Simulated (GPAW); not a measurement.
## VAgS3 (model structure): what the settings do to the optical spectrum

Aim: to see which settings the spectrum of VAgS3 (model structure) depends on, and what each costs. The cell was made here by substitution or stacking, whether or not such a phase is known. It was built so: All Nb replaced by V and O replaced by S in the Pm-3m structure of NbAgO3. The cell given below was relaxed beforehand with the unnamed code.

Method: DFT, RPBE, plane-wave PAW (GPAW data sets), scalar-relativistic, RPA, optical limit, in GPAW 26.7.0.

Most raw output is cut from this account.

## Step 1: The structure

It takes space group Pm-3m (No. 221, cubic). The conventional cell has a = 4.658 Å, b = 4.658 Å, c = 4.658 Å, α = 90.00°, β = 90.00°, γ = 90.00°. Nearest to Ag lie 12 S at 3.29 Å. Nearest to V lie 6 S at 2.33 Å. S has 2 V at 2.33 Å and 4 Ag at 3.29 Å nearest. All Nb replaced by V and O replaced by S in the Pm-3m structure of NbAgO3. Farther neighbours and most contacts between anions are not listed.

## Step 2: Ground state

The self-consistent density comes first; it also tells whether there is a gap, which decides the occupations and the need for a Drude term.

This step: DFT, RPBE, plane-wave PAW (GPAW data sets), scalar-relativistic, ground state (GPAW 26.7.0).

Input file gs.py:

```python
from ase import Atoms
from ase.dft.bandgap import bandgap
from gpaw import GPAW, PW, FermiDirac

atoms = Atoms(['Ag', 'V', 'S', 'S', 'S'],
              cell=[[4.65815307, 0.00000000, 0.00000000],
                    [0.00000000, 4.65815307, 0.00000000],
                    [0.00000000, 0.00000000, 4.65815307]],
              scaled_positions=[[0.50000000, 0.50000000, 0.50000000],
                                [0.00000000, 0.00000000, 1.00000000],
                                [1.00000000, 0.00000000, 0.50000000],
                                [1.00000000, 0.50000000, 0.00000000],
                                [0.50000000, 0.00000000, 0.00000000]],
              pbc=[True, True, True])
atoms.set_initial_magnetic_moments([0.0, 2.0, 0.0, 0.0, 0.0])
atoms.calc = GPAW(mode=PW(450), xc='RPBE', kpts={'size': (5, 5, 5), 'gamma': True},
                  occupations=FermiDirac(0.05), maxiter=150, txt='gs.txt')
print('energy (eV)', atoms.get_potential_energy())
print('Fermi level (eV)', atoms.calc.get_fermi_level())
print('valence electrons', atoms.calc.get_number_of_electrons())
print('gap (eV)', bandgap(atoms.calc, output=None)[0])
print('direct gap (eV)', bandgap(atoms.calc, direct=True, output=None)[0])
print('moments', atoms.get_magnetic_moments().round(3).tolist())
atoms.calc.write('gs.gpw')
```

Command:

```
$ OMP_NUM_THREADS=1 python gs.py
```

Wall time 35 s (1 thread of Arm Neoverse V2, shared host); peak memory 0.19 GiB.

Numbers from this step:

| Property | Result |
| --- | --- |
| energy | -21.97 eV |
| Fermi energy | 5.414 eV |
| electrons | 48 |
| site moments | -0.01, 0.468, -0.141, -0.141, -0.141 μB |

There are states at the Fermi level within the smearing, so the occupations stay smeared and the carriers get a Drude term.

## Step 3: Bands for the response

At the fixed density, many empty bands are solved on the mesh of the response, since the spectrum sums over them.

This step: DFT, RPBE, plane-wave PAW (GPAW data sets), scalar-relativistic, bands at fixed density (GPAW 26.7.0).

Input file nscf.py:

```python
from ase.dft.bandgap import bandgap
from gpaw import GPAW, FermiDirac

calc = GPAW('gs.gpw').fixed_density(kpts={'size': (8, 8, 8), 'gamma': True}, nbands=54, convergence={'bands': 48},
                                    occupations=FermiDirac(0.05), txt='nscf.txt')
print('gap (eV)', bandgap(calc, output=None)[0])
print('direct gap (eV)', bandgap(calc, direct=True, output=None)[0])
calc.write('full.gpw', mode='all')
```

Command:

```
$ OMP_NUM_THREADS=1 python nscf.py
```

Elapsed: 2.6 min, on 1 thread; peak memory 0.34 GiB.

## Step 4: Dielectric function, RPA

Local fields let the induced charge screen the field inside the cell, which as a rule lowers ε, most along directions where the density is uneven.

This step: DFT, RPBE, plane-wave PAW (GPAW data sets), scalar-relativistic, RPA, optical limit (GPAW 26.7.0).

Input file df.py:

```python
from gpaw.response.df import DielectricFunction

df = DielectricFunction('full.gpw', frequencies={'type': 'nonlinear', 'domega0': 0.03, 'omega2': 8},
                        ecut=80,
                        eta=0.1,
                        nbands=48,
                        rate=0.2,
                        txt='df.txt')
for direction in ['x']:
    df.get_dielectric_function(xc='RPA', direction=direction, filename=f'df_{direction}.csv')
```

Command:

```
$ OMP_NUM_THREADS=1 python df.py
```

The job ended after 41 s (1 thread; peak memory 1 GiB).

The Im ε, E ∥ x has structure finer than the step of the table below, so its rows give means over 0.5 eV, whole bins alone (the curve runs from 0.619 to 15.8 eV). Peaks (eV: height): 2.82: 5.58, 3.89: 5.24, 4.93: 5.62, 8.21: 4.46.

Sum at mesh points, not converged in k. Im ε, E ∥ x against photon energy; means over each step:

photon energy (eV), Im ε, E ∥ x and a bar:
```
      1.0       34.3 ##############################
      1.5       15.3 #############
      2.0        7.5 ######
      2.5        4.8 ###
      3.0        5.0 ####
      3.5        4.6 ###
      4.0        4.8 ###
      4.5        4.1 ###
      5.0        5.4 ####
      5.5        4.2 ###
      6.0        3.4 ##
      6.5        3.4 ##
      7.0        3.1 ##
      7.5        3.4 ##
      8.0        3.9 ###
      8.5        3.2 ##
      9.0        2.8 ##
      9.5        2.5 #
     10.0        2.3 #
     10.5        2.0 #
     11.0        1.4 
     11.5        1.6 
     12.0        1.7 #
     12.5        1.4 
     13.0        1.4 
     13.5        1.3 
     14.0        1.2 
     14.5        1.1 
     15.0        1.1 
     15.5        1.0
```

## Step 5: Tetrahedron sum

Tetrahedron integration interpolates energies linearly between mesh points.

df.py, as its differences from that of step 4:

```diff
@@ -6,2 +6,3 @@
                         nbands=48,
+                        integrationmode='tetrahedron integration',
                         rate=0.2,
```

Command:

```
$ OMP_NUM_THREADS=1 python df.py
```

Elapsed: 59 s, on 1 thread; peak memory 1 GiB.

The tetrahedron sum gives smoother curves; where it departs from the point sum, at least one of the two isn't converged on this mesh.

The Im ε has structure finer than the step of the table below, so its rows give means over 0.5 eV, whole bins alone (the curve runs from 0.619 to 15.8 eV). Peaks (eV: height): base run 2.82: 5.58, 3.89: 5.24, 4.93: 5.62, 8.21: 4.46; tetrahedron sum 4.16: 5.11, 8.15: 4.01.

The runs together. Table of Im ε by photon energy; means over each step:

```
photon energy (eV)  base run  tetrahedron sum
               1.0      34.3             36.8
               1.5      15.3             18.2
               2.0      7.47             8.06
               2.5      4.84             5.69
               3.0      5.00             5.13
               3.5      4.61             4.46
               4.0      4.78             4.89
               4.5      4.13             4.55
               5.0      5.43             4.80
               5.5      4.15             4.18
               6.0      3.37             3.52
               6.5      3.37             3.40
               7.0      3.09             3.32
               7.5      3.35             3.24
               8.0      3.85             3.83
               8.5      3.22             3.22
               9.0      2.80             2.83
               9.5      2.53             2.69
              10.0      2.32             2.36
              10.5      2.04             2.01
              11.0      1.43             1.57
              11.5      1.57             1.57
              12.0      1.67             1.61
              12.5      1.44             1.44
              13.0      1.43             1.44
              13.5      1.28             1.26
              14.0      1.25             1.27
              14.5      1.13             1.18
              15.0      1.08             1.07
              15.5      1.04             1.02
```

## Step 6: Coarser mesh, 4×4×4

The spectrum is a sum over the zone, so the mesh is the first thing to converge.

This step: DFT, RPBE, plane-wave PAW (GPAW data sets), scalar-relativistic, bands at fixed density (GPAW 26.7.0).

nscf.py, as its differences from that of step 3:

```diff
@@ -3,3 +3,3 @@
 
-calc = GPAW('gs.gpw').fixed_density(kpts={'size': (8, 8, 8), 'gamma': True}, nbands=54, convergence={'bands': 48},
+calc = GPAW('gs.gpw').fixed_density(kpts={'size': (4, 4, 4), 'gamma': True}, nbands=54, convergence={'bands': 48},
                                     occupations=FermiDirac(0.05), txt='nscf.txt')
```

Command:

```
$ OMP_NUM_THREADS=1 python nscf.py
```

Wall time 47 s (1 thread); peak memory 0.23 GiB.

## Step 7: Dielectric function on the coarser mesh, 4×4×4

A change of the response mesh tests the sum over the zone.

This step: DFT, RPBE, plane-wave PAW (GPAW data sets), scalar-relativistic, RPA, optical limit (GPAW 26.7.0).

df.py, as its differences from that of step 5:

```diff
@@ -6,3 +6,2 @@
                         nbands=48,
-                        integrationmode='tetrahedron integration',
                         rate=0.2,
```

Command:

```
$ OMP_NUM_THREADS=1 python df.py
```

Run time: 18 s. Hardware: 1 thread; peak memory 1 GiB.

The sum runs over mesh points 0.34 Å⁻¹ apart with no interpolation, so peaks are partly noise of the mesh, and the Drude plasma energy, a sum over the Fermi surface, isn't converged.

The Im ε has structure finer than the step of the table below, so its rows give means over 0.5 eV, whole bins alone (the curve runs from 0.619 to 15.8 eV). Peaks (eV: height): base run 2.82: 5.58, 3.89: 5.24, 4.93: 5.62, 8.21: 4.46; dielectric function on the coarser mesh, 4×4×4 0.68: 77.2.

The runs together. Im ε against photon energy; means over each step:

```
photon energy (eV)  base run  dielectric function on the coarser mesh, 4×4×4
               1.0      34.3                                            40.5
               1.5      15.3                                            17.1
               2.0      7.47                                            5.45
               2.5      4.84                                            7.33
               3.0      5.00                                            6.44
               3.5      4.61                                            4.97
               4.0      4.78                                            5.95
               4.5      4.13                                            4.13
               5.0      5.43                                            5.63
               5.5      4.15                                            3.34
               6.0      3.37                                            2.39
               6.5      3.37                                            3.18
               7.0      3.09                                            3.85
               7.5      3.35                                            3.40
               8.0      3.85                                            3.58
               8.5      3.22                                            2.72
               9.0      2.80                                            2.60
               9.5      2.53                                            3.60
              10.0      2.32                                            2.13
              10.5      2.04                                            1.66
              11.0      1.43                                            1.50
              11.5      1.57                                            1.66
              12.0      1.67                                            1.64
              12.5      1.44                                            1.52
              13.0      1.43                                            1.49
              13.5      1.28                                            1.28
              14.0      1.25                                            1.19
              14.5      1.13                                            1.12
              15.0      1.08                                            1.04
              15.5      1.04                                           0.949
```

## Step 8: What came out

**Reading.** The carriers' damping of 0.2 eV is typed, not computed; it shapes the response at the lowest energies. The magnetic state comes from one start and need not be the lowest. The curves end at 16 eV, about where the summed bands run out. In this version of GPAW the matrix elements of the optical limit are incomplete, which can lower ε − 1 by up to a tenth where first-row anions or d states rule, and shift it by more in d metals. GPAW's carrier term has the form −ωp²/(ω + i·rate)², which damps like twice the rate and fails at low energy, so the curves leave the lowest energies out. In the base run the sum runs over mesh points 0.17 Å⁻¹ apart with no interpolation, so peaks are partly noise of the mesh, and the Drude plasma energy, a sum over the Fermi surface, isn't converged.

[Machine, clock and banner lines and Python warnings are left out of the logs.]

[Logs are printed without paths, hosts, clocks, repeated set-up lines and the standing remarks that a program may print on its own settings, such as how far it seeks lower states.]

[Hosts, paths, dates, database ids (printed as entryN), source tags and the programs' standing remarks are cut or masked in the printed files.]
